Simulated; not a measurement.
In doubt: the program warns that the response may not be converged on this k-mesh (in some of the runs), which bears on dielectric and field responses.

System: SbSI (Pna2_1).

Symmetry: Pna2_1, No. 33, orthorhombic system. Conventional cell: a = 9.151 Å, b = 10.703 Å, c = 4.143 Å, α = 90.00°, β = 90.00°, γ = 90.00°. Sb has 3 S at 2.49 to 2.78 Å and 2 I at 3.07 to 3.18 Å nearest. Nearest to S lie 3 Sb at 2.49 to 2.78 Å. Nearest to I lie 2 Sb at 3.07 to 3.18 Å. Farther neighbours and most contacts between anions are not listed.

```yaml
crystal:
  lattice:
    - [9.15055, 0.00000, 0.00000]
    - [0.00000, 10.70290, 0.00000]
    - [0.00000, 0.00000, 4.14322]
  atoms:
    - { symbol: Sb, position: [0.60438, 0.37782, 0.28102] }
    - { symbol: Sb, position: [0.39562, 0.62218, 0.78102] }
    - { symbol: Sb, position: [0.89562, 0.87782, 0.78102] }
    - { symbol: Sb, position: [0.10438, 0.12218, 0.28102] }
    - { symbol: S, position: [0.35002, 0.45980, 0.26733] }
    - { symbol: S, position: [0.64998, 0.54020, 0.76733] }
    - { symbol: S, position: [0.14998, 0.95980, 0.76733] }
    - { symbol: S, position: [0.85002, 0.04020, 0.26733] }
    - { symbol: I, position: [0.00985, 0.68223, 0.26096] }
    - { symbol: I, position: [0.99015, 0.31777, 0.76096] }
    - { symbol: I, position: [0.49015, 0.18223, 0.76096] }
    - { symbol: I, position: [0.50985, 0.81777, 0.26096] }
```

The cell and positions are those that the Materials Project relaxed with its own functionals (PBE, PBE+U or r2SCAN), kept fixed. Spin-orbit coupling is left out unless a run names it. PAW set soft_2, made with PBE.

Gaps computed with an electronic-structure code without a self-energy: LDA 1.54 eV, LDA+SOC 1.33 eV, HSE06 2.36 eV and PBE0 2.98 eV. The mean ε∞ by LDA perturbation theory is 8.55.

Estimate the G0W0@LDA gap with 2×2×4 mesh, 921 empty bands, screening to 100 eV, default PAW files.

About 2.46 eV: on its mesh the run moves the gap from 1.63 eV by +0.83 eV. A band edge moves to another state on the way. Among the scalar-relativistic levels given, HSE06 is nearest (−0.10 eV). One-shot corrections scale roughly with one over ε∞, here 0.12. Spin-orbit coupling is not in that value; its −0.21 eV at the LDA level would bring it to about 2.25 eV. Bands and cutoff are finite, so the gap is not at the basis limit. The miss can reach some tenths of an eV and take either sign; the mesh is an error of its own. The 2×2×4 mesh is coarse for this cell (its supercell is 17 Å along the shortest edge). The RPA ε∞ on it, from the LDA start, is 5.16, 8.07 and 12.29; such meshes misread the long-range screening, most where the gap is narrow. The many-body steps are scalar-relativistic: spin-orbit coupling is not in them.

Wall times in the study that this comes from, which may hold more runs than are used here (SbSI, 12 atoms, cutoff 420 eV), all on 1 × NVIDIA GB200 (shared by up to 2 runs) with 24 threads of Arm Neoverse V2, shared host:

| run | level | k-mesh | empty bands | screening cutoff | frequencies | wall time |
| --- | --- | --- | --- | --- | --- | --- |
| SCF and bands | LDA | 4×2×6 | – | – | – | 2.6 s |
| G0W0 | LDA | 2×2×4 | 921 | 100 eV | contour deformation | 47 s |
| SCF and bands | HSE06 | 2×2×4 | – | – | – | 13 s |
| SCF and bands | LDA, spin-orbit | 4×2×6 | – | – | – | 3.3 s |
| dielectric response | LDA | 2×2×6 | – | – | – | 15 s |
| SCF and bands | PBE0 | 2×2×4 | – | – | – | 14 s |

[Paths, hosts, dates, memory and timing lines, banners, echoed tables and standing remarks are left out of the program output.]

[Logs are printed without paths, hosts, clocks, repeated set-up lines and the standing remarks that a program may print on its own settings, such as how far it seeks lower states.]

[Runs of the session that timed out or met a known fault of the program may be left out.]

[Cells called generated may have been cut or substituted from an entry of the Crystallography Open Database or the Materials Project.]

[Hosts, paths, dates, database ids (printed as entryN), source tags and the programs' standing remarks are cut or masked in the printed files.]
